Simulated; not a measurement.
## Charge state 0 of Nb_Li in LiNbF6 (R-3)

Wanted: the geometry of Nb_Li at charge 0 in LiNbF6 (R-3), and the states that it brings. We take a cell of 64 host atoms with 1 Li taken out and 1 Nb put in.

Calculated with an electronic-structure code; plane-wave PAW DFT, PBEsol; relaxation and single points of a defect supercell.

## 1. Set-up

The cell holds 64 atoms: 7 Li, 9 Nb and 48 F. Cell: a = 11.121 Å, b = 11.121 Å, c = 11.121 Å, α = 60.0°, β = 60.0°, γ = 60.0°. It derives from LiNbF6 (space group R-3). Nearest the centre at fractional (0.250, 0.250, 0.750): Nb9 at 0.00 Å, F11 at 2.03 Å, F15 at 2.03 Å, F12 at 2.03 Å, F13 at 2.03 Å, F14 at 2.03 Å, F16 at 2.03 Å, Nb58 at 3.93 Å.

The host's dielectric constants go in as inputs: 2.11 for the electrons alone, 6.37 with the ions, from a response run on this crystal (DFPT, PBEsol) at that run's own cell.

The cell's shortest repeat is 11.1 Å.

## 2. Relaxing the atoms, PBEsol

Random displacements of about 0.05 Å break the site symmetry at the start, so that the relaxation can reach a distorted minimum if there is one. Forces are taken at the zone centre alone.

q0.relax_smeared/input.yaml reads:

```yaml
crystal:
  lattice:
    - [5.55828316, 3.20907631, 9.08242326]
    - [-5.55828316, 3.20907631, 9.08242326]
    - [0.0, -6.41815253, 9.08242329]
  atoms:
    - { symbol: Li, position: [0.25, 0.25, 0.25] }
    - { symbol: Nb, position: [0.0, 0.0, 0.0] }
    - { symbol: F, position: [0.12096965, 0.38015616, 0.3779707] }
    - { symbol: F, position: [0.38015616, 0.3779707, 0.12096965] }
    - { symbol: F, position: [0.3779707, 0.12096965, 0.38015616] }
    - { symbol: F, position: [0.37903035, 0.11984384, 0.1220293] }
    - { symbol: F, position: [0.11984384, 0.1220293, 0.37903035] }
    - { symbol: F, position: [0.1220293, 0.37903035, 0.11984384] }
    - { symbol: Nb, position: [0.25, 0.25, 0.75] }
    - { symbol: Nb, position: [0.0, 0.0, 0.5] }
    - { symbol: F, position: [0.12096965, 0.38015616, 0.8779707] }
    - { symbol: F, position: [0.38015616, 0.3779707, 0.62096965] }
    - { symbol: F, position: [0.3779707, 0.12096965, 0.88015616] }
    - { symbol: F, position: [0.37903035, 0.11984384, 0.6220293] }
    - { symbol: F, position: [0.11984384, 0.1220293, 0.87903035] }
    - { symbol: F, position: [0.1220293, 0.37903035, 0.61984384] }
    - { symbol: Li, position: [0.25, 0.75, 0.25] }
    - { symbol: Nb, position: [0.0, 0.5, 0.0] }
    - { symbol: F, position: [0.12096965, 0.88015616, 0.3779707] }
    - { symbol: F, position: [0.38015616, 0.8779707, 0.12096965] }
    - { symbol: F, position: [0.3779707, 0.62096965, 0.38015616] }
    - { symbol: F, position: [0.37903035, 0.61984384, 0.1220293] }
    - { symbol: F, position: [0.11984384, 0.6220293, 0.37903035] }
    - { symbol: F, position: [0.1220293, 0.87903035, 0.11984384] }
    - { symbol: Li, position: [0.25, 0.75, 0.75] }
    - { symbol: Nb, position: [0.0, 0.5, 0.5] }
    - { symbol: F, position: [0.12096965, 0.88015616, 0.8779707] }
    - { symbol: F, position: [0.38015616, 0.8779707, 0.62096965] }
    - { symbol: F, position: [0.3779707, 0.62096965, 0.88015616] }
    - { symbol: F, position: [0.37903035, 0.61984384, 0.6220293] }
    - { symbol: F, position: [0.11984384, 0.6220293, 0.87903035] }
    - { symbol: F, position: [0.1220293, 0.87903035, 0.61984384] }
    - { symbol: Li, position: [0.75, 0.25, 0.25] }
    - { symbol: Nb, position: [0.5, 0.0, 0.0] }
    - { symbol: F, position: [0.62096965, 0.38015616, 0.3779707] }
    - { symbol: F, position: [0.88015616, 0.3779707, 0.12096965] }
    - { symbol: F, position: [0.8779707, 0.12096965, 0.38015616] }
    - { symbol: F, position: [0.87903035, 0.11984384, 0.1220293] }
    - { symbol: F, position: [0.61984384, 0.1220293, 0.37903035] }
    - { symbol: F, position: [0.6220293, 0.37903035, 0.11984384] }
    - { symbol: Li, position: [0.75, 0.25, 0.75] }
    - { symbol: Nb, position: [0.5, 0.0, 0.5] }
    - { symbol: F, position: [0.62096965, 0.38015616, 0.8779707] }
    - { symbol: F, position: [0.88015616, 0.3779707, 0.62096965] }
    - { symbol: F, position: [0.8779707, 0.12096965, 0.88015616] }
    - { symbol: F, position: [0.87903035, 0.11984384, 0.6220293] }
    - { symbol: F, position: [0.61984384, 0.1220293, 0.87903035] }
    - { symbol: F, position: [0.6220293, 0.37903035, 0.61984384] }
    - { symbol: Li, position: [0.75, 0.75, 0.25] }
    - { symbol: Nb, position: [0.5, 0.5, 0.0] }
    - { symbol: F, position: [0.62096965, 0.88015616, 0.3779707] }
    - { symbol: F, position: [0.88015616, 0.8779707, 0.12096965] }
    - { symbol: F, position: [0.8779707, 0.62096965, 0.38015616] }
    - { symbol: F, position: [0.87903035, 0.61984384, 0.1220293] }
    - { symbol: F, position: [0.61984384, 0.6220293, 0.37903035] }
    - { symbol: F, position: [0.6220293, 0.87903035, 0.11984384] }
    - { symbol: Li, position: [0.75, 0.75, 0.75] }
    - { symbol: Nb, position: [0.5, 0.5, 0.5] }
    - { symbol: F, position: [0.62096965, 0.88015616, 0.8779707] }
    - { symbol: F, position: [0.88015616, 0.8779707, 0.62096965] }
    - { symbol: F, position: [0.8779707, 0.62096965, 0.88015616] }
    - { symbol: F, position: [0.87903035, 0.61984384, 0.6220293] }
    - { symbol: F, position: [0.61984384, 0.6220293, 0.87903035] }
    - { symbol: F, position: [0.6220293, 0.87903035, 0.61984384] }
  host:
    repeats: [2, 2, 2]
    atoms:
      - { symbol: Li, position: [0.5, 0.5, 0.5] }
      - { symbol: Nb, position: [0.0, 0.0, 0.0] }
      # ... 6 more atoms of the perfect host
basis:
  ecutwfc: 420
  xc_grid: 2
hamiltonian:
  xc: pbesol
kpoints:
  mp_grid: { grid: [1, 1, 1] }
scf:
  occupations: { method: fermi_dirac, width: 0.01 }
  max_iter: 80
output:
  forces: true
  charged_corrections:
    epsilon: 2.11
    static_epsilon: 6.37
    defect_position: [0.25, 0.25, 0.75]
relax:
  f_tol: 0.01
  max_steps: 80
  random_displacement: { amplitude: 0.05, seed: 7013 }
checkpoint:
  write: "../q0.relax_smeared.run"
  compress: false
  write_wavefunctions: true
  write_every: 100000
```

Run with:

```bash
> dft run input.yaml --threads 4 --pin off --max-ram 7536MiB --backend cpu --events-out ev --progress --plain --runs-dir out
```

Numbers of over 12 decimals in the logs are rounded to 6 here.

Output:

```text
[... repeated set-up lines and file paths are left out, and long positions are rounded to six places ...]
Engine: dft, aarch64-unknown-linux-gnu
Pseudopotentials: kind: paw
Pseudopotential: Li, paw, valence charge 3, recommended cutoff 420 eV (normal), Li.paw
Pseudopotential: Nb, paw, valence charge 13, recommended cutoff 420 eV (normal), Nb.paw
Pseudopotential: F, paw, valence charge 7, recommended cutoff 420 eV (normal), F.paw
Functional definition: PBEsol
  exchange = pbesol_x
  correlation = pbesol_c
Crystal: 64 atoms, lattice volume = 972.017 Å³
Basis set: ecut = 420 eV, 18907 PW (Γ), exchange–correlation on 150×150×150 points (8 copies of the dense FFT grid, shifted against one another)
Bands: 301, of which v1, the nominal top of the filled ones, is band 237 counted from 1 (236 counted from 0)
Symmetry: 1 space group operations
k-points: 1
Non-local potential: Li, projectors of the file, l = 0: 3, l = 1: 2, l = 2: 1
Non-local potential: Nb, projectors of the file, l = 0: 3, l = 1: 2, l = 2: 2, l = 3: 1
Non-local potential: F, projectors of the file, l = 0: 2, l = 1: 2, l = 2: 1
PAW form: soft (Blöchl's): semilocal exchange-correlation on the pseudo side does not see the compensation charge
PAW frozen core: Nb, regenerated for the run's functional, and the local potential with it (the file was generated under x = pbe(κ = 0.804, μ = 0.219515), c = pbe(β = 0.066725))
PAW frozen core: F, regenerated for the run's functional, and the local potential with it (the file was generated under x = pbe(κ = 0.804, μ = 0.219515), c = pbe(β = 0.066725))
PAW one-centre angular grid: Li, 110 points (default); XC on 64 Gauss nodes
PAW one-centre angular grid: Nb, 590 points (default); XC on 64 Gauss nodes
PAW one-centre angular grid: F, 110 points (default); XC on 64 Gauss nodes
Initial density: superposition of atomic densities (neutral atoms: chi_scale 0, normalization atom), corrected by the library's trained network
Initial wavefunctions: pseudopotential atomic-orbital guess
Functional: x = pbesol(κ = 0.804, μ = 0.123457), c = pbesol(β = 0.046)
SCF iter   1: F=—  HF=-80363.540411 eV  |F-HF|=—  |Δ(HF+E_count)|=         —  Δρ=1.87e-2  dr2=5.85e0  ethr=1.77e-3  ⟨swp⟩=7.0  Hψ=1052  notcnv=0  defer=39
preconditioner: auto → LDOS  [metal: Δε(μ)=0.006 eV  Ē_g=14.608 eV  σ=0.010 eV  W_gap=0.16  n_scr=258 (ndim 8)  ℏωp=23.5 eV  f_vac=0.283  D(μ)=98.22/eV (n_scr^D=1242)  β→1.0]
SCF iter   2: F=—  HF=-80363.985066 eV  |F-HF|=—  |Δ(HF+E_count)|=   4.45e-1  Δρ=3.24e-2  dr2=7.28e0  ethr=1.23e-3  ⟨swp⟩=2.0  Hψ=581  notcnv=0  defer=59
SCF iter   3: F=—  HF=-80363.007504 eV  |F-HF|=—  |Δ(HF+E_count)|=   9.78e-1  Δρ=1.71e-2  dr2=3.48e0  ethr=1.23e-3  ⟨swp⟩=2.0  Hψ=368  notcnv=0  defer=42
SCF iter   4: F=—  HF=-80362.673998 eV  |F-HF|=—  |Δ(HF+E_count)|=   3.34e-1  Δρ=7.10e-3  dr2=7.05e-1  ethr=7.35e-4  ⟨swp⟩=3.0  Hψ=861  notcnv=0  defer=43
SCF iter   5: F=—  HF=-80362.640085 eV  |F-HF|=—  |Δ(HF+E_count)|=   3.39e-2  Δρ=6.83e-3  dr2=4.92e-1  ethr=1.49e-4  ⟨swp⟩=3.0  Hψ=282  notcnv=0  defer=43
SCF iter   6: F=—  HF=-80362.615644 eV  |F-HF|=—  |Δ(HF+E_count)|=   2.44e-2  Δρ=2.97e-3  dr2=9.96e-2  ethr=1.04e-4  ⟨swp⟩=3.0  Hψ=282  notcnv=0  defer=43
SCF iter   7: F=—  HF=-80362.609324 eV  |F-HF|=—  |Δ(HF+E_count)|=   6.32e-3  Δρ=3.07e-3  dr2=1.07e-1  ethr=2.10e-5  ⟨swp⟩=2.0  Hψ=349  notcnv=0  defer=58
SCF iter   8: F=—  HF=-80362.603044 eV  |F-HF|=—  |Δ(HF+E_count)|=   6.28e-3  Δρ=2.08e-3  dr2=4.60e-2  ethr=2.10e-5  ⟨swp⟩=7.0  Hψ=259  notcnv=0  defer=58
SCF iter   9: F=—  HF=-80362.600613 eV  |F-HF|=—  |Δ(HF+E_count)|=   2.43e-3  Δρ=1.08e-3  dr2=1.05e-2  ethr=9.70e-6  ⟨swp⟩=2.0  Hψ=363  notcnv=0  defer=42
SCF iter  10: F=—  HF=-80362.599810 eV  |F-HF|=—  |Δ(HF+E_count)|=   8.04e-4  Δρ=5.68e-4  dr2=3.24e-3  ethr=2.21e-6  ⟨swp⟩=1.0  Hψ=259  notcnv=0  defer=42
SCF iter  11: F=—  HF=-80362.599757 eV  |F-HF|=—  |Δ(HF+E_count)|=   5.23e-5  Δρ=5.90e-4  dr2=4.51e-3  ethr=6.84e-7  ⟨swp⟩=2.0  Hψ=402  notcnv=0  defer=42
SCF iter  12: F=—  HF=-80362.599697 eV  |F-HF|=—  |Δ(HF+E_count)|=   5.99e-5  Δρ=3.93e-4  dr2=1.85e-3  ethr=6.84e-7  ⟨swp⟩=2.0  Hψ=262  notcnv=0  defer=42
SCF iter  13: F=—  HF=-80362.601744 eV  |F-HF|=—  |Δ(HF+E_count)|=   2.05e-3  Δρ=1.44e-4  dr2=1.61e-4  ethr=3.90e-7  ⟨swp⟩=2.0  Hψ=262  notcnv=0  defer=42
SCF iter  14: F=—  HF=-80362.601753 eV  |F-HF|=—  |Δ(HF+E_count)|=   9.20e-6  Δρ=6.06e-5  dr2=6.44e-5  ethr=3.40e-8  ⟨swp⟩=2.0  Hψ=262  notcnv=0  defer=42
SCF iter  15: F=—  HF=-80362.601756 eV  |F-HF|=—  |Δ(HF+E_count)|=   2.68e-6  Δρ=3.06e-5  dr2=9.03e-6  ethr=1.36e-8  ⟨swp⟩=2.0  Hψ=262  notcnv=0  defer=42
SCF iter  16: F=—  HF=-80362.601760 eV  |F-HF|=—  |Δ(HF+E_count)|=   4.07e-6  Δρ=3.61e-5  dr2=1.01e-5  ethr=1.91e-9  ⟨swp⟩=2.0  Hψ=403  notcnv=0  defer=42
SCF iter  17: F=-80362.601763 eV  HF=-80362.601763 eV  |F-HF|=5.73e-7  |Δ(HF+E_count)|=   2.32e-6  Δρ=1.21e-5  dr2=1.02e-6  ethr=5.27e-10  ⟨swp⟩=2.0  Hψ=802  notcnv=0
SCF 1 converged in 17 iterations: F = -80362.601763 eV  dr2 = 1.02e-6
  greatest PAW one-centre occupation: 1.000 electrons in one spin orbital (limit 2), on the Li atom at site 32 (counted from 0), in its partial waves of l = 0
relax step   1: F+E_penalty+E_count = -80362.60176309 eV  Δ(F+E_penalty+E_count) = +0.000e0 eV  max|allowed force component| = 3.198e0 eV/Å  Δτ_max = 0.0000 Å  (17 SCF iters, dr2 threshold 2.50e-6 eV, accepted)
[... the SCF cycles and remarks between the steps are left out from here to the last step ...]
relax step   2: F+E_penalty+E_count = -80363.96016664 eV  Δ(F+E_penalty+E_count) = -1.358e0 eV  max|allowed force component| = 1.421e0 eV/Å  Δτ_max = 0.0893 Å  (25 SCF iters, dr2 threshold 1.00e-4 eV, accepted)
relax step   3: F+E_penalty+E_count = -80364.23449155 eV  Δ(F+E_penalty+E_count) = -2.743e-1 eV  max|allowed force component| = 1.475e-1 eV/Å  Δτ_max = 0.0753 Å  (23 SCF iters, dr2 threshold 1.00e-4 eV, accepted)
relax step   4: F+E_penalty+E_count = -80364.24559191 eV  Δ(F+E_penalty+E_count) = -1.110e-2 eV  max|allowed force component| = 1.176e-2 eV/Å  Δτ_max = 0.0157 Å  (23 SCF iters, dr2 threshold 1.36e-6 eV, accepted)
SCF iter   1: F=—  HF=-80364.243856 eV  |F-HF|=—  |Δ(HF+E_count)|=         —  Δρ=4.05e-4  dr2=1.35e-3  ethr=3.15e-6  ⟨swp⟩=5.0  Hψ=696  notcnv=0  defer=42
SCF iter   2: F=—  HF=-80364.243969 eV  |F-HF|=—  |Δ(HF+E_count)|=   1.13e-4  Δρ=5.77e-4  dr2=3.13e-3  ethr=2.84e-7  ⟨swp⟩=2.0  Hψ=563  notcnv=0  defer=42
SCF iter   3: F=—  HF=-80364.244066 eV  |F-HF|=—  |Δ(HF+E_count)|=   9.64e-5  Δρ=8.18e-4  dr2=5.89e-3  ethr=2.84e-7  ⟨swp⟩=2.0  Hψ=489  notcnv=0  defer=42
SCF iter   4: F=—  HF=-80364.243874 eV  |F-HF|=—  |Δ(HF+E_count)|=   1.92e-4  Δρ=1.84e-4  dr2=8.15e-4  ethr=2.84e-7  ⟨swp⟩=2.0  Hψ=489  notcnv=0  defer=42
SCF iter   5: F=—  HF=-80364.243862 eV  |F-HF|=—  |Δ(HF+E_count)|=   1.21e-5  Δρ=1.48e-4  dr2=6.42e-4  ethr=1.72e-7  ⟨swp⟩=1.0  Hψ=259  notcnv=0  defer=42
SCF iter   6: F=—  HF=-80364.243890 eV  |F-HF|=—  |Δ(HF+E_count)|=   2.75e-5  Δρ=1.71e-4  dr2=5.97e-4  ethr=1.36e-7  ⟨swp⟩=2.0  Hψ=260  notcnv=0  defer=42
SCF iter   7: F=—  HF=-80364.243806 eV  |F-HF|=—  |Δ(HF+E_count)|=   8.39e-5  Δρ=1.20e-4  dr2=3.75e-4  ethr=1.26e-7  ⟨swp⟩=2.0  Hψ=260  notcnv=0  defer=42
SCF iter   8: F=—  HF=-80364.243787 eV  |F-HF|=—  |Δ(HF+E_count)|=   1.90e-5  Δρ=6.25e-5  dr2=9.12e-5  ethr=7.91e-8  ⟨swp⟩=2.0  Hψ=262  notcnv=0  defer=42
SCF iter   9: F=—  HF=-80364.246035 eV  |F-HF|=—  |Δ(HF+E_count)|=   2.25e-3  Δρ=6.14e-5  dr2=5.78e-5  ethr=1.92e-8  ⟨swp⟩=2.0  Hψ=488  notcnv=0  defer=42
SCF iter  10: F=—  HF=-80364.246037 eV  |F-HF|=—  |Δ(HF+E_count)|=   1.67e-6  Δρ=9.20e-5  dr2=7.40e-5  ethr=1.22e-8  ⟨swp⟩=2.0  Hψ=489  notcnv=0  defer=42
SCF iter  11: F=—  HF=-80364.246034 eV  |F-HF|=—  |Δ(HF+E_count)|=   3.23e-6  Δρ=3.73e-5  dr2=2.48e-5  ethr=1.22e-8  ⟨swp⟩=2.0  Hψ=262  notcnv=0  defer=42
SCF iter  12: F=—  HF=-80364.246033 eV  |F-HF|=—  |Δ(HF+E_count)|=   8.82e-7  Δρ=3.92e-5  dr2=2.04e-5  ethr=5.24e-9  ⟨swp⟩=2.0  Hψ=261  notcnv=0  defer=42
SCF iter  13: F=—  HF=-80364.246032 eV  |F-HF|=—  |Δ(HF+E_count)|=   6.23e-7  Δρ=3.39e-5  dr2=1.13e-5  ethr=4.31e-9  ⟨swp⟩=2.0  Hψ=261  notcnv=0  defer=42
SCF iter  14: F=—  HF=-80364.246032 eV  |F-HF|=—  |Δ(HF+E_count)|=   4.17e-7  Δρ=1.70e-5  dr2=3.93e-6  ethr=2.38e-9  ⟨swp⟩=2.0  Hψ=262  notcnv=0  defer=42
SCF iter  15: F=—  HF=-80364.246032 eV  |F-HF|=—  |Δ(HF+E_count)|=   8.31e-8  Δρ=1.90e-5  dr2=3.57e-6  ethr=8.29e-10  ⟨swp⟩=2.0  Hψ=406  notcnv=0  defer=42
SCF iter  16: F=—  HF=-80364.246031 eV  |F-HF|=—  |Δ(HF+E_count)|=   1.70e-7  Δρ=1.41e-5  dr2=1.89e-6  ethr=7.52e-10  ⟨swp⟩=2.0  Hψ=262  notcnv=0  defer=42
SCF iter  17: F=—  HF=-80364.246031 eV  |F-HF|=—  |Δ(HF+E_count)|=   1.15e-7  Δρ=9.68e-6  dr2=9.56e-7  ethr=3.98e-10  ⟨swp⟩=2.0  Hψ=262  notcnv=0  defer=42
SCF iter  18: F=—  HF=-80364.246031 eV  |F-HF|=—  |Δ(HF+E_count)|=   4.50e-8  Δρ=1.32e-5  dr2=1.22e-6  ethr=2.02e-10  ⟨swp⟩=2.0  Hψ=489  notcnv=0  defer=42
SCF iter  19: F=—  HF=-80364.246031 eV  |F-HF|=—  |Δ(HF+E_count)|=   4.81e-8  Δρ=6.48e-6  dr2=4.53e-7  ethr=2.02e-10  ⟨swp⟩=2.0  Hψ=489  notcnv=0  defer=42
SCF iter  20: F=—  HF=-80364.246031 eV  |F-HF|=—  |Δ(HF+E_count)|=   8.98e-9  Δρ=4.72e-6  dr2=3.10e-7  ethr=9.55e-11  ⟨swp⟩=2.0  Hψ=262  notcnv=0  defer=42
SCF iter  21: F=—  HF=-80364.246031 eV  |F-HF|=—  |Δ(HF+E_count)|=   5.56e-9  Δρ=3.15e-6  dr2=2.20e-7  ethr=6.54e-11  ⟨swp⟩=2.0  Hψ=260  notcnv=0  defer=42
SCF iter  22: F=—  HF=-80364.246031 eV  |F-HF|=—  |Δ(HF+E_count)|=   1.48e-9  Δρ=5.86e-6  dr2=3.78e-7  ethr=4.65e-11  ⟨swp⟩=2.0  Hψ=261  notcnv=0  defer=42
SCF iter  23: F=-80364.246031 eV  HF=-80364.246031 eV  |F-HF|=4.83e-8  |Δ(HF+E_count)|=   1.80e-8  Δρ=2.08e-6  dr2=6.31e-8  ethr=2.11e-11  ⟨swp⟩=2.0  Hψ=794  notcnv=0
SCF 5 converged in 23 iterations: F = -80364.246031 eV  dr2 = 6.31e-8
relax step   5: F+E_penalty+E_count = -80364.24603128 eV  Δ(F+E_penalty+E_count) = -4.394e-4 eV  max|allowed force component| = 2.502e-3 eV/Å  Δτ_max = 0.0060 Å  (23 SCF iters, accepted)
NSCF: frozen V_eff on 1 k-points
the band table was solved once a step of the walk had ended and its energy, with any forces and stress, was formed, with the checks that follow a solve (1193 applications of the Hamiltonian). They found nothing against the state; [...]
SCF converged after 23 iterations
Free energy (F): -80364.246031 eV
Harris-Foulkes:  -80364.246031 eV  (|F-HF|=4.83e-8)
Internal energy: -80364.207840 eV  (E = F + TS)
E sigma→0 (E₀):  -80364.226936 eV
Entropy (-TS):   -0.038191 eV (-0.597 meV/atom)
Fermi energy:    4.476610 eV
--- Per-component energies (eV) ---
  E_band       = -5743.523995
  E_kinetic    = 13560.492979
  E_local      = -49716.066803  (includes V_loc(G=0)·N_el)
  E_nonlocal   = 4356.798545
  E_hartree    = 18547.912110
  E_xc         = -5394.626989
  E_vxc        = -6842.185087  (∫ρ·V_xc dr)
  E_paw        = -36575.832063  (= ΣΔE_a)
  E_vpaw       = -4198.490254  (= ΣTr[D̂ρ^β])
  E_aug_tail   = 0.098156  (compensation charges beyond the density's cutoff)
  E_ewald      = -25146.719403
  E_core_change = 3.735627  (= ΣΔE_core)
  E_smearing   = -0.038191  (= −TS)
  E_closure    = 0.000000  (closes the sum)
  Σ components = -80364.246031   (vs F -80364.246031, Δ=0.00e0)
--- Forces (eV/Å), atoms counted from 1 ---
  atom   1  Li     0.00001013    -0.00050012     0.00010885
  atom   2  Nb     0.00013934     0.00062488     0.00045963
  [... 6 atoms left out ...]
  atom   9  Nb     0.00024883    -0.00040614    -0.00075046
  [... 1 atom left out ...]
  atom  11  F      0.00021600     0.00000525     0.00006459
  atom  12  F     -0.00002495    -0.00039930    -0.00008728
  atom  13  F     -0.00011867     0.00010257    -0.00002715
  atom  14  F     -0.00043921     0.00025154     0.00000144
  atom  15  F     -0.00016071     0.00069497     0.00026192
  atom  16  F      0.00006335     0.00009870     0.00038232
  [... 1 atom left out ...]
  atom  18  Nb     0.00039129     0.00055218    -0.00035043
  [... 15 atoms left out ...]
  atom  34  Nb    -0.00053251     0.00041213    -0.00061845
  [... 23 atoms left out ...]
  atom  58  Nb    -0.00035616     0.00014275    -0.00048694
  [... 6 atoms left out ...]
  max |Σ_I F_I| component: 1.69e-5 eV/Å
--- Band table (eV) ---
  k-point 0: bands = ["-54.0419", "-54.0411", "-53.6275", "-53.6274", [... 293 left out ...] "11.9440", "11.9441", "12.5768", "12.5786"]
--- Relaxed structure (5 steps of the walk, 5 accepted, 0 SCFs on fresh bases) ---
  F+E_penalty+E_count = -80364.24603128 eV   max|allowed force component| = 2.502e-3 eV/Å
  atoms:
    - { symbol: Li, position: [0.249869, 0.249896, 0.250571] }
    - { symbol: Nb, position: [-0.006634, -0.006745, 0.007186] }
    [... 6 atoms left out ...]
    - { symbol: Nb, position: [0.249877, 0.249862, 0.750607] }
    [... 1 atom left out ...]
    - { symbol: F, position: [0.121661, 0.377953, 0.879030] }
    - { symbol: F, position: [0.378559, 0.377698, 0.622889] }
    - { symbol: F, position: [0.377775, 0.121026, 0.879225] }
    - { symbol: F, position: [0.378085, 0.121771, 0.622183] }
    - { symbol: F, position: [0.121217, 0.121999, 0.878302] }
    - { symbol: F, position: [0.121962, 0.378685, 0.622004] }
    [... 1 atom left out ...]
    - { symbol: Nb, position: [-0.006710, 0.506494, 0.007090] }
    [... 15 atoms left out ...]
    - { symbol: Nb, position: [0.506465, -0.006620, 0.007137] }
    [... 23 atoms left out ...]
    - { symbol: Nb, position: [0.506432, 0.506422, 0.493971] }
    [... 6 atoms left out ...]
```

It took 66 s on 4 threads of Arm Neoverse V2, shared host; peak memory 1.3 GiB; 4.2 min of CPU time.

Relaxation path:

```
step  energy less that of the first step (eV)  largest force component (eV/Å)
   1                                   0.0000                          3.1982
   2                                  -1.3584                          1.4208
   3                                  -1.6327                          0.1475
   4                                  -1.6438                          0.0118
   5                                  -1.6443                          0.0025
```

The atoms that moved most (Å, from the sites as typed, ahead of the random displacement, the mean shift of all atoms taken out):

```
atom      dx      dy      dz  length
Nb34   0.073  -0.042   0.060   0.103
Nb18  -0.073  -0.042   0.059   0.103
 Nb2   0.001  -0.084  -0.059   0.103
Nb58   0.000   0.085   0.059   0.103
Nb26  -0.073   0.041  -0.060   0.103
Nb42   0.073   0.042  -0.059   0.103
 F54  -0.068  -0.021   0.048   0.086
 F51   0.068   0.022  -0.048   0.086
```

The largest force component ends at 0.0025 eV/Å, within the tolerance of 0.01 eV/Å. The energy fell by 1.64 eV, counted from the randomly displaced start.

Neighbours of Nb9 at the end:

```
atom  distance (Å)
 F11         2.017
 F14         2.017
 F13         2.017
 F16         2.017
 F12         2.017
 F15         2.017
Nb42         4.034
Nb18         4.034
Nb58         4.034
Nb26         4.034
Nb34         4.034
 Nb2         4.034
```

[end of part 1 of 2]

[Logs are printed without paths, hosts, clocks, repeated set-up lines and the standing remarks that a program may print on its own settings, such as how far it seeks lower states.]

[Hosts, paths, dates, database ids (printed as entryN), source tags and the programs' standing remarks are cut or masked in the printed files.]

[A defect's name tells the site on which it was built; relaxed atoms can leave that site.]

[For some hosts the program warned that the k-mesh of the response run may be too coarse for force constants and the static dielectric constant; such warnings are not shown here.]
